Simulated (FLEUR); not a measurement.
# E(M) of GaNi

Aim: the energy of GaNi as a function of its total spin moment.

Program: FLEUR MaX-R8.1. Level of theory: PBE; all-electron FLAPW, Dirac cores, scalar-relativistic bands. Results are calculated unless marked as measured.

The database entry behind the starting cell differs from later determinations by our own check (about 0.2 % long), so it need not match the best structure at ambient conditions.

### 1. Set-up

It takes space group Pm-3m (No. 221, cubic). Conventional cell: a = 2.886 Å, b = 2.886 Å, c = 2.886 Å, α = 90.00°, β = 90.00°, γ = 90.00°. Nearest to Ga lie 8 Ni at 2.50 Å. Ni has 8 Ga at 2.50 Å nearest. Farther neighbours are not listed.

### 2. The free run

The free run tells which range of moments is worth scanning.

inpgen writes inp.xml from crystal.txt; cutoffs, mixing, functional, smearing and local orbitals are then set in the file. The k list default-1 (kpts.xml, not shown) is a Γ-centred 12×12×12 mesh; where the ranks do not divide the number of points, some are split in two of half the weight.

inp.xml

```
<?xml version="1.0" encoding="UTF-8" standalone="no"?>
<fleurInput fleurInputVersion="0.39">
   <comment>
      GaNi
   </comment>
   <calculationSetup>
      <cutoffs Kmax="3.6" Gmax="10.8" GmaxXC="10.8" numbands="0"/>
      <scfLoop itmax="120" minDistance="0.00002" maxIterBroyd="15" imix="Anderson" alpha="0.05" precondParam="0.0" spinf="2.0" sdNocoIR="T"/>
      <coreElectrons ctail="T" frcor="F" kcrel="0" coretail_lmax="0"/>
      <xcFunctional name="pbe" relativisticCorrections="F"/>
      <magnetism jspins="2"/>
      <soc l_soc="F" theta="0.0" phi="0.0" spav="F"/>
      <expertModes spex="0" secvar="F"/>
      <geometryOptimization l_f="F" forcealpha="1.0" forcemix="BFGS" epsdisp="0.00001" epsforce="0.00001"/>
      <ldaU l_linMix="F" mixParam="0.05" spinf="1.0"/>
   </calculationSetup>
   <cell>
      <bzIntegration valenceElectrons="31.0" mode="hist" fermiSmearingEnergy="0.00183747">
         <kPointListSelection listName="default-1"/>
         <xi:include xmlns:xi="http://www.w3.org/2001/XInclude" href="kpts.xml"> </xi:include>
      </bzIntegration>
      <xi:include xmlns:xi="http://www.w3.org/2001/XInclude" href="sym.xml"> </xi:include>
      <bulkLattice scale="1.0">
         <bravaisMatrix>
            <row-1>    5.4537495955955997     0.0000000000000000     0.0000000000000000</row-1>
            <row-2>    0.0000000000000000     5.4537495955955997     0.0000000000000000</row-2>
            <row-3>    0.0000000000000000     0.0000000000000000     5.4537495955955997</row-3>
         </bravaisMatrix>
      </bulkLattice>
   </cell>
   <atomSpecies>
      <species name="Gallium (Ga)" element="Ga" atomicNumber="31">
         <mtSphere radius="2.3" gridPoints="761" logIncrement="0.016"/>
         <atomicCutoffs lmax="8" lnonsphr="6"/>
         <electronConfig flipSpins="F">
            <coreConfig>(1s1/2) (2s1/2) (2p1/2) (2p3/2) (3s1/2) (3p1/2) (3p3/2)</coreConfig>
            <valenceConfig>(4s1/2) (3d3/2) (3d5/2) (4p1/2) (4p3/2)</valenceConfig>
            <stateOccupation state="(4p1/2)" spinUp="0.166667" spinDown="0.166667"/>
            <stateOccupation state="(4p3/2)" spinUp="0.333333" spinDown="0.333333"/>
         </electronConfig>
         <energyParameters s="4" p="4" d="3" f="4"/>
      </species>
      <species name="Nickel (Ni1.001" element="Ni" atomicNumber="28">
         <mtSphere radius="2.3" gridPoints="761" logIncrement="0.016"/>
         <atomicCutoffs lmax="8" lnonsphr="6"/>
         <electronConfig flipSpins="F">
            <coreConfig>(1s1/2) (2s1/2) (2p1/2) (2p3/2)</coreConfig>
            <valenceConfig>(3s1/2) (3p1/2) (3p3/2) (4s1/2) (3d3/2) (3d5/2)</valenceConfig>
            <stateOccupation state="(3d3/2)" spinUp="1.6" spinDown="1.6"/>
            <stateOccupation state="(3d5/2)" spinUp="2.9005" spinDown="1.8995"/>
         </electronConfig>
         <energyParameters s="4" p="4" d="3" f="4"/>
         <lo type="SCLO" l="0" n="3" eDeriv="0"/>
         <lo type="SCLO" l="1" n="3" eDeriv="0"/>
      </species>
   </atomSpecies>
   <atomGroups>
      <atomGroup species="Gallium (Ga)">
         <relPos label="                   1">.0000000000 .0000000000 .0000000000</relPos>
         <force calculate="T" relaxXYZ="TTT"/>
      </atomGroup>
      <atomGroup species="Nickel (Ni1.001">
         <relPos label="                   2">1.000/2.000 1.000/2.000 1.000/2.000</relPos>
         <force calculate="T" relaxXYZ="TTT"/>
      </atomGroup>
   </atomGroups>
   <output dos="F" band="F" slice="F">
      <bandDOS minEnergy="-.5*Htr" maxEnergy="0.5*Htr" sigma="0.015" storeEVData="T"/>
      <plotting iplot="0" polar="F">
         <plot TwoD="T" vec1="  1.0  0.0  0.0" vec2="  0.0  1.0  0.0" vec3="  0.0  0.0  1.0" zero="  0.0  0.0  0.0" file="plot"/>
      </plotting>
      <moessbauerParams electricFieldGradient="F" isomerShift="F" coreHyperfine="F" valenceHyperfine="F"/>
   </output>
</fleurInput>
```

crystal.txt

```
GaNi
&input film=F cartesian=F /
2.88600000000  0.00000000000  0.00000000000
0.00000000000  2.88600000000  0.00000000000
0.00000000000  0.00000000000  2.88600000000
1.8897261246
1.0 1.0 1.0

2
31 0.00000000000  0.00000000000  0.00000000000
28 0.50000000000  0.50000000000  0.50000000000 : 1.001

&kpt div1=12 div2=12 div3=12 gamma=T /
```

Started as:

```sh
OMP_NUM_THREADS=1 inpgen -f crystal.txt > inpgen.log  # inp.xml is then edited as shown
OMP_NUM_THREADS=1 mpirun -n 4 fleur_MPI > fleur.log
```

The log of the run:

```text
Welcome to FLEUR        (www.flapw.de)
      MaX-Release 8.1          (www.max-centre.eu)

 ========== k-point set info ==========
 Selected k-point list: default-1
 k-point list type: mesh
 12 x 12 x 12
 Number of k points: 84

 ------------Calculation Setup---------------------------
 Number of MPI-tasks      :            4
 Number of PE/node        :            4
 Number of OMP-threads    :            1
 k-points in parallel     :            4
 pe's per k-point         :            1
 No of k-point loops      :           21
 Eigenvalue solver        :       lapack
 Number of basis functions:          148
 Approximate size of matrices (H+S) per k-point:         0.000 GB
 --------------------------------------------------------
 Iteration:     1   Distance:      24.13109980 me/bohr^3
 Iteration:     2   Distance:      20.91268822 me/bohr^3
 Iteration:     3   Distance:      16.33139351 me/bohr^3
 Iteration:     4   Distance:      12.65796556 me/bohr^3
 Iteration:     5   Distance:       6.59136304 me/bohr^3
 Iteration:     6   Distance:       5.53619963 me/bohr^3
 Iteration:     7   Distance:       4.96460171 me/bohr^3
 Iteration:     8   Distance:       2.56809863 me/bohr^3
 Iteration:     9   Distance:       1.36354092 me/bohr^3
 Iteration:    10   Distance:       0.38593678 me/bohr^3
 Iteration:    11   Distance:       0.28853810 me/bohr^3
 Iteration:    12   Distance:       0.09379010 me/bohr^3
 Iteration:    13   Distance:       0.05321437 me/bohr^3
 Iteration:    14   Distance:       0.00524707 me/bohr^3
 Iteration:    15   Distance:       0.00757177 me/bohr^3
 Iteration:    16   Distance:       0.00738370 me/bohr^3
 Iteration:    17   Distance:       0.00251513 me/bohr^3
 Iteration:    18   Distance:       0.00156863 me/bohr^3
 Iteration:    19   Distance:       0.00074010 me/bohr^3
 Iteration:    20   Distance:       0.00018708 me/bohr^3
 Iteration:    21   Distance:       0.00016513 me/bohr^3
 Iteration:    22   Distance:       0.00003351 me/bohr^3
 Iteration:    23   Distance:       0.00000829 me/bohr^3

 ********************************************************************
 Run finished successfully
 Stop message:
   all done
 ********************************************************************

--- out.xml (last complete iteration) ---
<iteration numberForCurrentRun="   23" overallNumber="   23">
         <energyParameters units="Htr">
            <atomicEP atomType="1" spin="1" branch="4s" branchLowest="-4.93" branchHighest="1.13" value="0.0806789963"/>
            <atomicEP atomType="1" spin="1" branch="4p" branchLowest="-3.12" branchHighest="1.77" value="0.2678444663"/>
            <atomicEP atomType="1" spin="1" branch="3d" branchLowest="-9.99" branchHighest="-0.16" value="-0.1878504983"/>
            <atomicEP atomType="1" spin="1" branch="4f" branchLowest="-9.99" branchHighest="3.52" value="0.6148622107"/>
            <atomicEP atomType="2" spin="1" branch="4s" branchLowest="-3.42" branchHighest="1.67" value="0.1941200988"/>
            <atomicEP atomType="2" spin="1" branch="4p" branchLowest="-1.96" branchHighest="2.27" value="0.3345349340"/>
            <atomicEP atomType="2" spin="1" branch="3d" branchLowest="-9.99" branchHighest="0.40" value="0.2911481019"/>
            <atomicEP atomType="2" spin="1" branch="4f" branchLowest="-9.99" branchHighest="3.64" value="0.6545179955"/>
            <loAtomicEP atomType="2" spin="1" branch="3s" branchLowest="-35.41" branchHighest="-3.42" value="-3.4252205289"/>
            <loAtomicEP atomType="2" spin="1" branch="3p" branchLowest="-30.37" branchHighest="-1.96" value="-1.9714405780"/>
            <atomicEP atomType="1" spin="2" branch="4s" branchLowest="-4.93" branchHighest="1.13" value="0.0806790086"/>
            <atomicEP atomType="1" spin="2" branch="4p" branchLowest="-3.12" branchHighest="1.77" value="0.2678444791"/>
            <atomicEP atomType="1" spin="2" branch="3d" branchLowest="-9.99" branchHighest="-0.16" value="-0.1878504982"/>
            <atomicEP atomType="1" spin="2" branch="4f" branchLowest="-9.99" branchHighest="3.52" value="0.6148622232"/>
            <atomicEP atomType="2" spin="2" branch="4s" branchLowest="-3.42" branchHighest="1.67" value="0.1941201227"/>
            <atomicEP atomType="2" spin="2" branch="4p" branchLowest="-1.96" branchHighest="2.27" value="0.3345349603"/>
            <atomicEP atomType="2" spin="2" branch="3d" branchLowest="-9.99" branchHighest="0.40" value="0.2911481175"/>
            <atomicEP atomType="2" spin="2" branch="4f" branchLowest="-9.99" branchHighest="3.64" value="0.6545180239"/>
            <loAtomicEP atomType="2" spin="2" branch="3s" branchLowest="-35.41" branchHighest="-3.42" value="-3.4252205165"/>
            <loAtomicEP atomType="2" spin="2" branch="3p" branchLowest="-30.37" branchHighest="-1.96" value="-1.9714405651"/>
         </energyParameters>
         <bandgap value="0.0012631927" units="eV"/>
         <sumValenceSingleParticleEnergies value="-17.3791822443" units="Htr"/>
         <FermiEnergy value="0.3687180704" units="Htr"/>
         <valenceDensity>
            <mtCharges spin="1">
               <mtCharge atomType="1" total="5.7968938" s="0.3946853" p="0.4089156" d="4.9764288" f="0.0133610"/>
               <mtCharge atomType="2" total="8.6190012" s="1.1941530" p="3.1995733" d="4.2158647" f="0.0075060"/>
            </mtCharges>
            <mtCharges spin="2">
               <mtCharge atomType="1" total="5.7968938" s="0.3946853" p="0.4089156" d="4.9764288" f="0.0133610"/>
               <mtCharge atomType="2" total="8.6190011" s="1.1941530" p="3.1995733" d="4.2158646" f="0.0075060"/>
            </mtCharges>
            <spinDependentCharge spin="1" total="15.5000001" interstitial="1.0841050" mtSpheres="14.4158950"/>
            <spinDependentCharge spin="2" total="15.4999999" interstitial="1.0841050" mtSpheres="14.4158949"/>
            <totalCharge value="31.0000000000"/>
         </valenceDensity>
         <coreStates atomType="     1" atomicNumber=" 31" spin="1" kinEnergy="    924.1704697463" eigValSum="   -555.0733171135" lostElectrons=" 0.000640">
            <state n="1" l="0" j="0.5" energy="-375.3265894665" weight="1.0000000000"/>
            <state n="2" l="0" j="0.5" energy="-45.8629007514" weight="1.0000000000"/>
            <state n="2" l="1" j="0.5" energy="-40.5393251844" weight="1.0000000000"/>
            <state n="2" l="1" j="1.5" energy="-39.5230810445" weight="2.0000000000"/>
            <state n="3" l="0" j="0.5" energy="-4.9315291159" weight="1.0000000000"/>
            <state n="3" l="1" j="0.5" energy="-3.2111530315" weight="1.0000000000"/>
            <state n="3" l="1" j="1.5" energy="-3.0778287374" weight="2.0000000000"/>
         </coreStates>
         <coreStates atomType="     1" atomicNumber=" 31" spin="2" kinEnergy="    924.1704697353" eigValSum="   -555.0733171179" lostElectrons=" 0.000640">
            <state n="1" l="0" j="0.5" energy="-375.3265894661" weight="1.0000000000"/>
            <state n="2" l="0" j="0.5" energy="-45.8629007517" weight="1.0000000000"/>
            <state n="2" l="1" j="0.5" energy="-40.5393251844" weight="1.0000000000"/>
            <state n="2" l="1" j="1.5" energy="-39.5230810446" weight="2.0000000000"/>
            <state n="3" l="0" j="0.5" energy="-4.9315291171" weight="1.0000000000"/>
            <state n="3" l="1" j="0.5" energy="-3.2111530326" weight="1.0000000000"/>
            <state n="3" l="1" j="1.5" energy="-3.0778287385" weight="2.0000000000"/>
         </coreStates>
         <coreStates atomType="     2" atomicNumber=" 28" spin="1" kinEnergy="    677.2658160844" eigValSum="   -427.6173063036" lostElectrons=" 0.000000">
            <state n="1" l="0" j="0.5" energy="-301.0743670060" weight="1.0000000000"/>
            <state n="2" l="0" j="0.5" energy="-35.4125484784" weight="1.0000000000"/>
            <state n="2" l="1" j="0.5" energy="-30.8052164955" weight="1.0000000000"/>
            <state n="2" l="1" j="1.5" energy="-30.1625871619" weight="2.0000000000"/>
         </coreStates>
         <coreStates atomType="     2" atomicNumber=" 28" spin="2" kinEnergy="    677.2658161285" eigValSum="   -427.6173062938" lostElectrons=" 0.000000">
            <state n="1" l="0" j="0.5" energy="-301.0743670070" weight="1.0000000000"/>
            <state n="2" l="0" j="0.5" energy="-35.4125484747" weight="1.0000000000"/>
            <state n="2" l="1" j="0.5" energy="-30.8052164932" weight="1.0000000000"/>
            <state n="2" l="1" j="1.5" energy="-30.1625871595" weight="2.0000000000"/>
         </coreStates>
         <allElectronCharges>
            <spinDependentCharge spin="1" total="29.5000000" interstitial="1.0847026" mtSpheres="28.4152975"/>
            <spinDependentCharge spin="2" total="29.4999999" interstitial="1.0847026" mtSpheres="28.4152974"/>
            <totalCharge value="58.9999999876"/>
         </allElectronCharges>
         <magneticMomentsInMTSpheres units="muBohr">
            <globalMagMoment atomType="1" vec="0.00000   0.00000   0.00000"/>
            <localMagMoment atomType="1" vec="0.00000   0.00000   0.00000"/>
            <globalMagMoment atomType="2" vec="0.00000   0.00000   0.00000"/>
            <localMagMoment atomType="2" vec="0.00000   0.00000   0.00000"/>
         </magneticMomentsInMTSpheres>
         <moessbauerParams unitsHFF="kG" unitsIS="e/bohr^3" unitsEFG="Htr/bohr^2">
         </moessbauerParams>
         <totalEnergy value="    -3464.9731675267" units="Htr">
            <sumOfEigenvalues value="    -1982.7604290731">
               <coreElectrons value="-1965.3812468288"/>
               <valenceElectrons value="-17.3791822443"/>
            </sumOfEigenvalues>
            <densityCoulombPotentialIntegral value="-5329.3414351176"/>
            <densityEffectivePotentialIntegral value="-5510.5245314142"/>
            <chargeDenXCDenIntegral value="-139.3910780891"/>
            <FockExchangeEnergyValence value="0.0000000000"/>
            <FockExchangeEnergyCore value="0.0000000000"/>
            <atomTypeDependentContributions atomType="1">
               <electronNucleiInteractionDifferentMTs value="2339.2356950157"/>
               <MadelungTerm value="-13.9413740550"/>
            </atomTypeDependentContributions>
            <atomTypeDependentContributions atomType="2">
               <electronNucleiInteractionDifferentMTs value="1826.2812952815"/>
               <MadelungTerm value="-9.2171098676"/>
            </atomTypeDependentContributions>
            <tkbTimesEntropy value="0.0002895644"/>
            <freeEnergy value="-3464.9734570911"/>
            <extrapolationTo0K value="-3464.9733123089"/>
         </totalEnergy>
         <densityConvergence units="me/bohr^3">
            <chargeDensity spin="1" distance="0.0000071222"/>
            <chargeDensity spin="2" distance="0.0000038088"/>
            <overallChargeDensity distance="0.0000082887"/>
            <spinDensity distance="0.0000078589"/>
         </densityConvergence>
      </iteration>
```

Wall time 13 s (4 MPI ranks of Intel Xeon Platinum 8375C at 2.90GHz (Ice Lake), shared host); peak memory 0.22 GiB; 52 s of CPU time.

Read from the output:

| Item | Value |
| --- | --- |
| free energy | -94286.7311 eV |
| program's band gap on this mesh (in a metal only a level spacing) | 0.001263 eV |
| final state | non-magnetic |

After 23 cycles the seed has died away: no moment is left.

### 3. No spin polarisation

inp.xml: that of step 2 with these lines changed.

```diff
@@ -10,3 +10,3 @@
       <xcFunctional name="pbe" relativisticCorrections="F"/>
-      <magnetism jspins="2"/>
+      <magnetism jspins="1"/>
       <soc l_soc="F" theta="0.0" phi="0.0" spav="F"/>
@@ -42,3 +42,3 @@
       </species>
-      <species name="Nickel (Ni1.001" element="Ni" atomicNumber="28">
+      <species name="Nickel (Ni)" element="Ni" atomicNumber="28">
          <mtSphere radius="2.3" gridPoints="761" logIncrement="0.016"/>
@@ -48,4 +48,4 @@
             <valenceConfig>(3s1/2) (3p1/2) (3p3/2) (4s1/2) (3d3/2) (3d5/2)</valenceConfig>
-            <stateOccupation state="(3d3/2)" spinUp="1.6" spinDown="1.6"/>
-            <stateOccupation state="(3d5/2)" spinUp="2.9005" spinDown="1.8995"/>
+            <stateOccupation state="(3d3/2)" spinUp="1.600000" spinDown="1.600000"/>
+            <stateOccupation state="(3d5/2)" spinUp="2.400000" spinDown="2.400000"/>
          </electronConfig>
@@ -61,3 +61,3 @@
       </atomGroup>
-      <atomGroup species="Nickel (Ni1.001">
+      <atomGroup species="Nickel (Ni)">
          <relPos label="                   2">1.000/2.000 1.000/2.000 1.000/2.000</relPos>
```

crystal.txt: that of step 2 with these lines changed.

```diff
@@ -10,3 +10,3 @@
 31 0.00000000000  0.00000000000  0.00000000000
-28 0.50000000000  0.50000000000  0.50000000000 : 1.001
+28 0.50000000000  0.50000000000  0.50000000000
```

The log of the run:

```text
[banner, memory and clock lines left out]
Welcome to FLEUR        (www.flapw.de)
      MaX-Release 8.1          (www.max-centre.eu)

 ========== k-point set info ==========
 Selected k-point list: default-1
 k-point list type: mesh
 12 x 12 x 12
 Number of k points: 84

 [... set-up left out ...]
 Iteration:     1   Distance:      24.99372128 me/bohr^3
 Iteration:     2   Distance:      16.91183721 me/bohr^3
 Iteration:     3   Distance:       7.60235835 me/bohr^3
 Iteration:     4   Distance:       9.38757763 me/bohr^3
 Iteration:     5   Distance:       7.13031328 me/bohr^3
 Iteration:     6   Distance:       1.27334329 me/bohr^3
 Iteration:     7   Distance:       1.80382371 me/bohr^3
 Iteration:     8   Distance:       0.33278542 me/bohr^3
 Iteration:     9   Distance:       0.14745205 me/bohr^3
 Iteration:    10   Distance:       0.00932468 me/bohr^3
 Iteration:    11   Distance:       0.01126755 me/bohr^3
 Iteration:    12   Distance:       0.00194795 me/bohr^3
 Iteration:    13   Distance:       0.00083193 me/bohr^3
 Iteration:    14   Distance:       0.00011533 me/bohr^3
 Iteration:    15   Distance:       0.00000746 me/bohr^3

 ********************************************************************
 Run finished successfully
 Stop message:
   all done
 ********************************************************************

--- out.xml (last complete iteration) ---
<iteration numberForCurrentRun="   15" overallNumber="   15">
         [... left out ...]
         <bandgap value="0.0012634537" units="eV"/>
         <sumValenceSingleParticleEnergies value="-17.3791829708" units="Htr"/>
         <FermiEnergy value="0.3687180594" units="Htr"/>
         [... left out ...]
         <totalEnergy value="    -3464.9731676096" units="Htr">
            <sumOfEigenvalues value="    -1982.7604306206">
               <coreElectrons value="-1965.3812476498"/>
               <valenceElectrons value="-17.3791829708"/>
            </sumOfEigenvalues>
         [... left out ...]
            <freeEnergy value="-3464.9734571740"/>
            <extrapolationTo0K value="-3464.9733123918"/>
         </totalEnergy>
         <densityConvergence units="me/bohr^3">
            <chargeDensity spin="1" distance="0.0000074578"/>
         </densityConvergence>
      </iteration>
```

The job ended after 6.1 s (4 MPI ranks; peak memory 0.18 GiB; 24 s of CPU time).

Read from the output:

| Property | Result |
| --- | --- |
| free energy | -94286.7311 eV |
| program's band gap on this mesh (in a metal only a level spacing) | 0.001263 eV |
| final state | non-magnetic (no spin polarisation) |

Its energy lies -0.0 meV a cell from the free run's.

(Continued in part 2 of 2.)

[Logs and program files are shortened in this print: banners, set-up blocks, solver, clock and traceback lines can be left out without a mark of their own.]

[Logs are printed without paths, hosts, clocks, repeated set-up lines and the standing remarks that a program may print on its own settings, such as how far it seeks lower states.]

[Hosts, paths, dates, database ids (printed as entryN), source tags and the programs' standing remarks are cut or masked in the printed files.]

[Where a cell is said to come from a database of computed structures, the database is the Materials Project.]
